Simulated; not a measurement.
# Ab initio melt-quench of B22.5Ba6.7O60.7Si10.1 (178 atoms)

Aim: cool B22.5Ba6.7O60.7Si10.1 (178 atoms) from the melt with forces from DFT, and see what structure freezes in.

Main program and level: unnamed code; Kohn-Sham DFT, PBE, PAW (set soft_2), plane waves.

**What experiment says.** The density of a barium borosilicate glass specimen was measured at room temperature (“Radial Distribution Study of Vitreous Barium Borosilicate”, 1963, PMC5324957): density 3.35 g/cm³; nearest Si–O distance 1.6 Å (by X-ray diffraction, RDF); nearest Ba–O distance 2.8 Å (by X-ray diffraction, RDF); nearest Ba–Ba distance 4.7 Å (by X-ray diffraction, RDF); number of O about Si 4.3 (by X-ray diffraction, RDF peak area).

## (1) Starting point

The cell holds 178 atoms: 40 B, 12 Ba, 108 O and 18 Si. Cell: a = 12.883 Å, b = 12.883 Å, c = 12.883 Å, α = 90.0°, β = 90.0°, γ = 90.0°. 178 atoms (40 B, 12 Ba, 108 O, 18 Si) packed at random in a cube at 3.35 g/cm³ and pushed apart as soft spheres, cations and anions kept from their own kind; a start for melting by ab initio MD, not an equilibrated structure. The starting density is a measured one.

Limits known from the start: Only the Γ point is sampled, in a cell whose shortest periodic width is 13 Å. No spin–orbit coupling is included, so levels derived from the heavy atoms are approximate.

## (2) Single point at the start

A single point comes first, to see the forces before anything moves.

input.yaml

```yaml
crystal:
  lattice:
    - [12.8831, 0.0, 0.0]
    - [0.0, 12.8831, 0.0]
    - [0.0, 0.0, 12.8831]
  atoms:
    - { symbol: B, position: [0.79353, 0.0172, 0.76965] }
    - { symbol: B, position: [0.32389, 0.7809, 0.10943] }
    - { symbol: B, position: [0.80531, 0.76026, 0.12066] }
    - { symbol: B, position: [0.10732, 0.00133, 0.95934] }
    [... 168 atom lines left out ...]
    - { symbol: Si, position: [0.12507, 0.61702, 0.76143] }
    - { symbol: Si, position: [0.80325, 0.77874, 0.46416] }
    - { symbol: Si, position: [0.12041, 0.79573, 0.17843] }
    - { symbol: Si, position: [0.88605, 0.99582, 0.28386] }
    - { symbol: Si, position: [0.1508, 0.65748, 0.03134] }
    - { symbol: Si, position: [0.78939, 0.85836, 0.90831] }
kpoints:
  mp_grid: { grid: [1, 1, 1] }
hamiltonian:
  xc: pbe
scf:
  occupations: { method: fermi_dirac, width: 0.241 }
output:
  forces: true
```

Run with:

```console
$ dft run input.yaml --threads 32 --pin off --max-ram 92160MiB --backend cuda --events-out ev --progress --plain --runs-dir out --max-vram 78GiB
```

Wall time 1.8 s (1 × NVIDIA GB200 with 32 threads of Arm Neoverse V2, shared host); peak memory 1.4 GiB.

That memory is the host's; the program planned up to 5.9 GiB on the GPU. Forces of this run were stored rounded, and per-atom blocks of the log weren't kept.

Read from the output:

```
free energy            : -150078.4874 eV
free energy per atom   : -843.1376 eV/atom
SCF cycles             : 9
r.m.s. force component : 2.447 eV/Å
longest force          : 8.364 eV/Å
Fermi energy           : 5.476 eV
```

The r.m.s. force component of 2.4 eV/Å sets the starting point.

Length of the force by element:

```tsv
element	coordination	atoms	mean length of the force (eV/Å)	spread	least	most
B	all	40	4.55	1.60	1.43	7.66
Ba	all	12	3.60	1.94	0.875	7.34
O	all	108	3.67	1.72	0.291	8.36
Si	all	18	3.62	1.80	0.933	6.85
```

## (3) Melting at 2800 K

The random start is held at a high temperature, to make it forget its packing.

input.yaml, as its differences from that of step 2:

```diff
@@ -15 +15,8 @@
   forces: true
+md:
+  timestep: 1.5
+  n_steps: 290
+  ensemble: nvt_langevin
+  temperature: 2800
+  initial_velocities: maxwell_boltzmann
+  seed: 7234
```

Run time: 4.7 min. Hardware: 1 × NVIDIA GB200 with 32 threads; peak memory 1.5 GiB; 15 min of CPU time.

That memory is the host's.

The program notes that it switched symmetry off.

Rows from the run:

```tsv
time (fs)	T (K)	potential (meV/atom)
0.0	2784	0.0
31.5	6727	-774.4
58.5	6604	-1014.8
90.0	5332	-1137.9
117.0	5308	-1268.6
148.5	5461	-1478.5
175.5	4629	-1536.1
207.0	4437	-1669.0
234.0	3783	-1695.0
265.5	3735	-1771.9
289.5	3569	-1825.3
319.5	3395	-1849.9
346.5	3244	-1896.7
378.0	3142	-1908.6
405.0	3331	-1989.3
435.0	3159	-2013.2
```

Mean square displacement from the first frame to the last: B 6.0 Å², Ba 2.6 Å², O 5.2 Å², Si 4.9 Å².

Mean square displacement against time lag:

```tsv
time lag (fs)	B (Å²)	Ba (Å²)	O (Å²)	Si (Å²)
1.5	0.00250	1.8e-4	0.00153	9.9e-4
10.5	0.0989	0.00846	0.0671	0.0445
19.5	0.243	0.0285	0.190	0.132
28.5	0.382	0.0590	0.327	0.238
37.5	0.504	0.0984	0.464	0.351
46.5	0.605	0.145	0.595	0.469
55.5	0.697	0.199	0.721	0.589
64.5	0.796	0.257	0.842	0.706
73.5	0.904	0.320	0.958	0.818
82.5	1.02	0.385	1.07	0.923
91.5	1.13	0.453	1.18	1.02
100.5	1.23	0.522	1.29	1.12
109.5	1.33	0.592	1.40	1.22
118.5	1.43	0.661	1.52	1.31
127.5	1.53	0.730	1.63	1.39
136.5	1.63	0.797	1.74	1.47
145.5	1.73	0.862	1.85	1.54
154.5	1.82	0.925	1.96	1.61
163.5	1.92	0.986	2.07	1.69
172.5	2.02	1.05	2.18	1.76
181.5	2.12	1.10	2.28	1.84
190.5	2.23	1.16	2.39	1.93
199.5	2.33	1.22	2.49	2.03
208.5	2.44	1.27	2.59	2.14
217.5	2.54	1.32	2.69	2.25
```

Over the second half of 435 fs the temperature averages 3521 K, falling from about 3923 to 3225 K (means over the first and last quarter of that half). From first frame to last B has the largest mean square displacement, 6.0 Å² at the end; the farthest move is 5.10 Å. By the end of the lags followed (0.22 ps), the least mobile element has a mean square displacement of 1.3 Å², too little over such short lags to show that the memory of the start is lost. The mean temperature of 3521 K lies well off the 2800 K of the input, so the thermostat hasn't yet brought the run to equilibrium. The run spans 0.43 ps, too short for its means to be equilibrium values.

## (4) Liquid at 2100 K

The hot cell is sampled with a Nosé–Hoover thermostat, which disturbs diffusion little, and with stress on.

input.yaml

```yaml
crystal:
  lattice:
    - [12.8831, 0.0, 0.0]
    - [0.0, 12.8831, 0.0]
    - [0.0, 0.0, 12.8831]
  atoms:
    - { symbol: B, position: [0.8707, 0.18433, 0.7095] }
    - { symbol: B, position: [0.25706, 0.81138, 0.94126] }
    - { symbol: B, position: [0.60605, 0.63214, 0.17008] }
    - { symbol: B, position: [0.22193, 0.17038, 0.95449] }
    [... 168 atom lines left out ...]
    - { symbol: Si, position: [0.31233, 0.56988, 0.77059] }
    - { symbol: Si, position: [0.71492, 0.88618, 0.49353] }
    - { symbol: Si, position: [0.21238, 0.84768, 0.13278] }
    - { symbol: Si, position: [0.83377, 0.06881, 0.37856] }
    - { symbol: Si, position: [0.04075, 0.56249, 0.99979] }
    - { symbol: Si, position: [0.77031, 0.84581, 0.91972] }
kpoints:
  mp_grid: { grid: [1, 1, 1] }
hamiltonian:
  xc: pbe
scf:
  occupations: { method: fermi_dirac, width: 0.181 }
output:
  forces: true
  stress: true
md:
  timestep: 1.5
  n_steps: 290
  ensemble: nvt_nose_hoover
  temperature: 2100
  initial_velocities: maxwell_boltzmann
  seed: 1937
```

It took 4.1 min on 1 × NVIDIA GB200 with 32 threads; peak memory 1.7 GiB; 16 min of CPU time.

That memory is the host's.

The program notes that the SCF threshold is loose for the stress.

The trajectory, sampled:

```tsv
time (fs)	T (K)	potential (meV/atom)	conserved (meV/atom)
0.0	2100	0.0	0.00
31.5	2610	-71.2	-0.46
58.5	2518	-73.3	-0.31
90.0	2392	-83.1	-0.70
117.0	2438	-105.3	-0.55
148.5	2460	-124.6	-0.38
175.5	2471	-143.6	-0.51
207.0	2565	-179.9	-1.48
234.0	2148	-145.1	-0.84
265.5	2179	-168.3	-1.15
289.5	2125	-173.3	-1.13
319.5	2224	-199.4	-1.29
346.5	2293	-221.8	-1.43
378.0	2060	-208.6	-1.23
405.0	2248	-246.7	-1.96
435.0	2175	-251.7	-1.94
```

Mean square displacement from the first frame to the last: B 1.7 Å², Ba 1.1 Å², O 2.7 Å², Si 1.4 Å².

The mean square displacement by time lag:

```tsv
time lag (fs)	B (Å²)	Ba (Å²)	O (Å²)	Si (Å²)
1.5	0.00131	1.0e-4	8.2e-4	4.7e-4
10.5	0.0494	0.00511	0.0354	0.0207
19.5	0.106	0.0175	0.0965	0.0569
37.5	0.185	0.0626	0.227	0.125
46.5	0.210	0.0944	0.290	0.157
55.5	0.235	0.132	0.350	0.188
64.5	0.269	0.173	0.407	0.217
73.5	0.309	0.219	0.465	0.246
91.5	0.384	0.319	0.582	0.302
100.5	0.411	0.372	0.638	0.329
109.5	0.437	0.426	0.691	0.355
118.5	0.464	0.480	0.743	0.381
127.5	0.490	0.533	0.795	0.408
145.5	0.543	0.636	0.896	0.460
154.5	0.567	0.685	0.946	0.486
163.5	0.592	0.733	0.999	0.513
172.5	0.617	0.779	1.06	0.543
181.5	0.645	0.822	1.11	0.577
199.5	0.703	0.903	1.24	0.653
208.5	0.737	0.940	1.30	0.690
217.5	0.773	0.974	1.36	0.729
```

Over the second half of 435 fs the temperature averages 2237 K with swings of 99 K r.m.s. The conserved energy stays within 1.96 meV/atom. From first frame to last O has the largest mean square displacement, 2.7 Å² at the end; the farthest move is 4.10 Å. By the end of the lags followed (0.22 ps), the least mobile element has a mean square displacement of 0.73 Å², too little over such short lags to show that the memory of the start is lost. The potential energy still drifts by -56 meV/atom between the last two quarters, so the cell isn't at equilibrium and its averages are those of a relaxing fluid. The run spans 0.43 ps, too short for its means to be equilibrium values.

## (5) Distances and neighbours late in the run

The g(r) is a mean over the second half; what follows it is taken at the last frame.

Density 3.35 g/cm³, 12.01 Å³ an atom.

Mean of 14 frames. Pair distribution functions g(r), in bins of 0.2 Å:

```tsv
r (Å)	total	O-O	O-B	O-Si	O-Ba	B-B	B-Si
1.10	0.04	0.00	0.17	0.00	0.00	0.00	0.00
1.30	1.72	0.00	6.30	0.00	0.00	0.00	0.00
1.50	1.70	0.00	4.90	3.00	0.00	0.00	0.00
1.70	1.05	0.00	0.81	6.77	0.00	0.00	0.00
1.90	0.22	0.01	0.14	1.43	0.00	0.02	0.00
2.10	0.19	0.29	0.12	0.24	0.03	0.22	0.09
2.30	0.84	1.74	0.15	0.21	0.62	1.29	0.37
2.50	1.29	2.46	0.28	0.18	1.62	1.80	1.50
2.70	1.21	1.71	0.55	0.31	1.96	1.75	2.58
2.90	1.04	1.15	0.90	0.52	1.52	0.80	2.40
3.10	0.98	0.84	1.12	0.80	1.19	0.71	1.33
3.30	0.98	0.75	1.29	1.04	0.97	0.70	0.59
3.50	1.08	0.69	1.48	1.21	0.93	1.19	0.68
3.70	1.04	0.79	1.31	1.36	0.73	0.98	0.76
3.90	1.06	0.82	1.25	1.54	0.71	0.94	0.97
4.10	1.00	0.90	0.99	1.25	0.88	0.95	1.04
4.30	0.99	1.08	0.87	0.98	0.99	1.01	1.06
4.50	1.00	1.19	0.80	0.84	1.22	0.93	1.16
4.70	1.02	1.19	0.83	0.87	1.25	1.08	1.01
4.90	1.02	1.12	0.91	0.83	1.17	1.22	1.15
5.10	0.99	1.04	0.99	0.89	0.95	1.10	1.06
5.30	0.97	0.94	1.04	0.92	0.89	1.03	1.02
5.50	0.97	0.96	1.02	0.98	0.82	0.92	0.82
5.70	0.98	0.89	1.14	1.01	0.92	0.88	0.91
5.90	1.00	0.95	1.08	1.10	0.88	0.97	0.94
6.10	1.01	0.98	1.04	1.10	0.90	1.08	0.89
6.30	1.00	1.00	1.02	1.02	0.97	1.06	0.94
```

Bonds by pair of elements; cutoffs follow the first minimum of g(r), held within bounds set by covalent radii, and pairs that aren't listed don't count as bonded:

```tsv
pair A-B	cutoff (Å)	bonds	mean length (Å)	spread (Å)	shortest (Å)	B about A	A about B
O-B	1.83	125	1.43	0.123	1.18	1.16	3.12
O-Si	2.16	76	1.71	0.13	1.50	0.704	4.22
O-Ba	3.43	95	2.89	0.289	2.30	0.88	7.92
```

The cutoff for O-Ba falls short of the minimum of g(r), so counts run low and odd coordinations can be artefacts.

How many atoms have how many bonded neighbours:

```tsv
element	mean	2	3	4	5	7	8	9	10
B	3.12	2	31	7	0	0	0	0	0
Ba	7.92	0	0	0	1	3	4	3	1
O	2.74	44	49	14	1	0	0	0	0
Si	4.22	0	0	14	4	0	0	0	0
```

Oxygen atoms by the number of network formers (Si, P, Ge, B, Al, As, Ga) bound to them:

```tsv
network formers bound to O	O atoms	per cent
0	0	0
1	19	17.6
2	85	78.7
3	4	3.7
```

Network units: each former by its oxygen neighbours and how many of them bridge to another former:

```tsv
former	O neighbours	bridging O	atoms
Si	4	2	2
Si	4	3	2
Si	4	4	10
Si	5	5	4
B	2	0	2
B	3	1	1
B	3	2	7
B	3	3	23
B	4	4	7
```

Rings of the network by King's shortest-path rule, up to 12 atoms, one path for each pair of neighbours; H, halogens, alkali and alkaline-earth atoms are left out, and the last column divides by all other atoms, bonded or not:

```tsv
ring size (atoms)	rings	per network atom
4	2	0.012
6	3	0.018
8	6	0.036
10	9	0.054
12	14	0.084
```

For some of the pairs, g(r) has its first main peak near 2.5 Å (O-O), 1.4 Å (O-B), 1.7 Å (O-Si), 2.7 Å (O-Ba), 2.6 Å (B-B) and 2.8 Å (B-Si). 79 % of the oxygens bridge two formers (Si and B) and 18 % are non-bridging; 4 % join three. The commonest B unit has 3 oxygens, 3 of them shared with other formers (23 of 40 atoms). Rings of 12 atoms are the most common (41 % of those counted); sizes run from 4 to 12, where the search stops.

## (6) Quench from 2100 to 300 K

The set temperature is lowered linearly, to freeze the liquid.

input.yaml

```yaml
crystal:
  lattice:
    - [12.8831, 0.0, 0.0]
    - [0.0, 12.8831, 0.0]
    - [0.0, 0.0, 12.8831]
  atoms:
    - { symbol: B, position: [0.84155, 0.20349, 0.66304] }
    - { symbol: B, position: [0.33444, 0.89149, 0.99049] }
    - { symbol: B, position: [0.72987, 0.68681, 0.1293] }
    - { symbol: B, position: [0.21343, 0.07627, 0.05689] }
    [... 168 atom lines left out ...]
    - { symbol: Si, position: [0.20785, 0.56089, 0.75895] }
    - { symbol: Si, position: [0.70629, 0.89145, 0.44157] }
    - { symbol: Si, position: [0.21919, 0.87184, 0.1573] }
    - { symbol: Si, position: [0.86393, 0.04649, 0.41766] }
    - { symbol: Si, position: [0.0159, 0.54421, 0.0212] }
    - { symbol: Si, position: [0.77424, 0.90333, 0.80193] }
kpoints:
  mp_grid: { grid: [1, 1, 1] }
hamiltonian:
  xc: pbe
scf:
  occupations: { method: fermi_dirac, width: 0.181 }
output:
  forces: true
md:
  timestep: 1.5
  n_steps: 920
  ensemble: nvt_langevin
  temperature: 2100
  initial_velocities: maxwell_boltzmann
  seed: 9501
  temperature_schedule: [{ n_steps: 920, end_temperature: 300.0 }]
```

It took 9.8 min on 1 × NVIDIA GB200 with 32 threads; peak memory 1.6 GiB; 39 min of CPU time.

That memory is the host's.

Rows from the run:

```tsv
time (fs)	T (K)	potential (meV/atom)
0.0	2088	0.0
90.0	2008	-1.9
195.0	1987	-18.8
285.0	1747	-68.6
375.0	1519	-78.6
459.0	1767	-101.2
555.0	1597	-138.7
645.0	1381	-117.0
735.0	1244	-139.3
825.0	1201	-184.2
919.5	1067	-196.0
1005.0	931	-206.3
1095.0	846	-238.8
1185.0	683	-257.4
1290.0	518	-275.2
1380.0	415	-293.6
```

Mean square displacement at the end: B 1.1 Å², Ba 1.1 Å², O 1.2 Å², Si 0.58 Å².

Potential energy along the quench, in blocks of steps:

```tsv
from (ps)	to (ps)	mean T (K)	potential energy (meV/atom, from the first step)
0.00	0.09	2095	1.9
0.10	0.20	2045	-14.0
0.21	0.30	1882	-52.2
0.32	0.41	1596	-79.5
0.42	0.49	1657	-91.1
0.51	0.60	1508	-119.5
0.61	0.70	1406	-130.6
0.72	0.81	1293	-167.5
0.82	0.92	1121	-184.1
0.92	1.00	1022	-205.9
1.02	1.11	834	-228.4
1.12	1.20	745	-251.9
1.22	1.29	585	-269.9
1.30	1.38	499	-284.3
```

The set temperature runs from 2100 K to 300 K at 1304 K/ps. The potential energy falls by 286 meV/atom from the first block (2095 K) to the last (499 K); harmonic vibrations alone would give 206 meV/atom, and the rest comes from structural change and anharmonicity.

## (7) Held at 300 K

A hold at room temperature samples the structure of the quenched cell.

input.yaml

```yaml
crystal:
  lattice:
    - [12.8831, 0.0, 0.0]
    - [0.0, 12.8831, 0.0]
    - [0.0, 0.0, 12.8831]
  atoms:
    - { symbol: B, position: [0.86233, 0.20846, 0.72762] }
    - { symbol: B, position: [0.27658, 0.78159, 0.01938] }
    - { symbol: B, position: [0.76195, 0.83769, 0.14497] }
    - { symbol: B, position: [0.19019, 0.0601, 0.06926] }
    [... 168 atom lines left out ...]
    - { symbol: Si, position: [0.19712, 0.62661, 0.87741] }
    - { symbol: Si, position: [0.6866, 0.84768, 0.48049] }
    - { symbol: Si, position: [0.20085, 0.87701, 0.20077] }
    - { symbol: Si, position: [0.82259, 0.02234, 0.45499] }
    - { symbol: Si, position: [0.02614, 0.48136, 0.10235] }
    - { symbol: Si, position: [0.74869, 0.87999, 0.83094] }
kpoints:
  mp_grid: { grid: [1, 1, 1] }
hamiltonian:
  xc: pbe
scf:
  occupations: { method: fermi_dirac, width: 0.05 }
output:
  forces: true
md:
  timestep: 1.5
  n_steps: 990
  ensemble: nvt_nose_hoover
  temperature: 300
  initial_velocities: maxwell_boltzmann
  seed: 7063
```

Wall time 7.3 min (1 × NVIDIA GB200 with 32 threads); peak memory 1.3 GiB.

That memory is the host's.

The trajectory, sampled:

```tsv
time (fs)	T (K)	potential (meV/atom)	conserved (meV/atom)
0.0	300	0.0	0.00
105.0	335	-12.4	-0.12
195.0	310	-14.6	-0.15
300.0	309	-20.3	-0.22
390.0	298	-21.6	-0.21
495.0	285	-19.8	-0.21
600.0	287	-15.5	-0.18
690.0	282	-12.4	-0.17
795.0	307	-16.2	-0.19
885.0	300	-19.6	-0.17
990.0	299	-23.8	-0.26
1095.0	294	-22.4	-0.22
1185.0	295	-21.6	-0.22
1290.0	304	-21.9	-0.22
1380.0	306	-20.5	-0.23
1485.0	309	-16.6	-0.17
```

Mean square displacement from the first frame to the last: B 0.10 Å², Ba 0.21 Å², O 0.16 Å², Si 0.057 Å².

Mean square displacement against time lag:

```tsv
time lag (fs)	B (Å²)	Ba (Å²)	O (Å²)	Si (Å²)
2	1.6e-4	1.3e-5	1.1e-4	6.3e-5
32	0.0162	0.00530	0.0237	0.0112
63	0.0279	0.0192	0.0482	0.0201
93	0.0384	0.0365	0.0650	0.0276
124	0.0468	0.0551	0.0768	0.0348
154	0.0503	0.0704	0.0826	0.0384
186	0.0531	0.0825	0.0850	0.0411
218	0.0549	0.0905	0.0856	0.0425
248	0.0567	0.0954	0.0872	0.0430
279	0.0587	0.0993	0.0894	0.0435
309	0.0616	0.102	0.0931	0.0445
340	0.0659	0.106	0.0986	0.0463
372	0.0703	0.108	0.105	0.0490
402	0.0728	0.110	0.109	0.0503
434	0.0734	0.110	0.111	0.0505
464	0.0738	0.110	0.112	0.0504
495	0.0731	0.109	0.112	0.0499
525	0.0749	0.108	0.113	0.0503
556	0.0759	0.107	0.114	0.0512
588	0.0778	0.106	0.116	0.0522
618	0.0788	0.104	0.118	0.0533
650	0.0774	0.102	0.119	0.0535
680	0.0777	0.100	0.119	0.0539
711	0.0775	0.0982	0.120	0.0535
742	0.0794	0.0968	0.122	0.0536
```

The vibrational density of states has structure finer than the step of the table below, so its rows give means over 100 cm⁻¹, whole bins alone (the curve runs from 0 to 1486 cm⁻¹). Peaks (cm⁻¹: height): B 673.0: 0.324, 855.3: 0.226, 953.4: 0.188, 1402.1: 0.293; Ba 84.1: 0.56; O 126.2: 1.07, 602.9: 0.577, 855.3: 0.456, 1079.6: 0.437; Si 126.2: 0.0975, 406.6: 0.167, 743.1: 0.0957, 855.3: 0.216.

From 793 steps of 1.5 fs, resolution about 28 cm-1. Table of vibrational density of states by wavenumber; means over each step; values in 1e-3 per cm⁻¹:

```tsv
wavenumber (cm⁻¹)	B	Ba	O	Si
100	0.111	0.440	0.770	0.0857
200	0.0968	0.0591	0.850	0.0714
300	0.0734	0.0122	0.744	0.0765
400	0.0922	0.00308	0.716	0.142
500	0.116	0.00112	0.533	0.0984
600	0.206	5.0e-4	0.487	0.0796
700	0.259	2.5e-4	0.327	0.0796
800	0.124	1.1e-4	0.261	0.105
900	0.178	1.1e-4	0.312	0.122
1000	0.144	1.0e-4	0.318	0.0713
1100	0.0707	5.3e-5	0.328	0.0552
1200	0.130	3.3e-5	0.126	0.0111
1300	0.198	2.5e-5	0.113	0.00221
1400	0.254	3.0e-5	0.125	0.00211
```

Over the second half of 1485 fs the temperature averages 301 K with swings of 15 K r.m.s. The conserved energy stays within 0.29 meV/atom. From first frame to last Ba has the largest mean square displacement, 0.21 Å² at the end; the farthest move is 1.01 Å. The most distinct maxima of the vibrational density of states (B) lie at 126, 673, 855, 953 and 1402 cm⁻¹, the highest at 673 cm⁻¹. The count of bonds goes from 316 in the first frame to 310 in the last, by one set of cutoffs: 17 pairs passed out of them and 11 came within. The run spans 1.49 ps, too short for its means to be equilibrium values.

(Part 1 of 2 ends here.)

[Logs are printed without paths, hosts, clocks, repeated set-up lines and the standing remarks that a program may print on its own settings, such as how far it seeks lower states.]

[Hosts, paths, dates, database ids (printed as entryN), source tags and the programs' standing remarks are cut or masked in the printed files.]
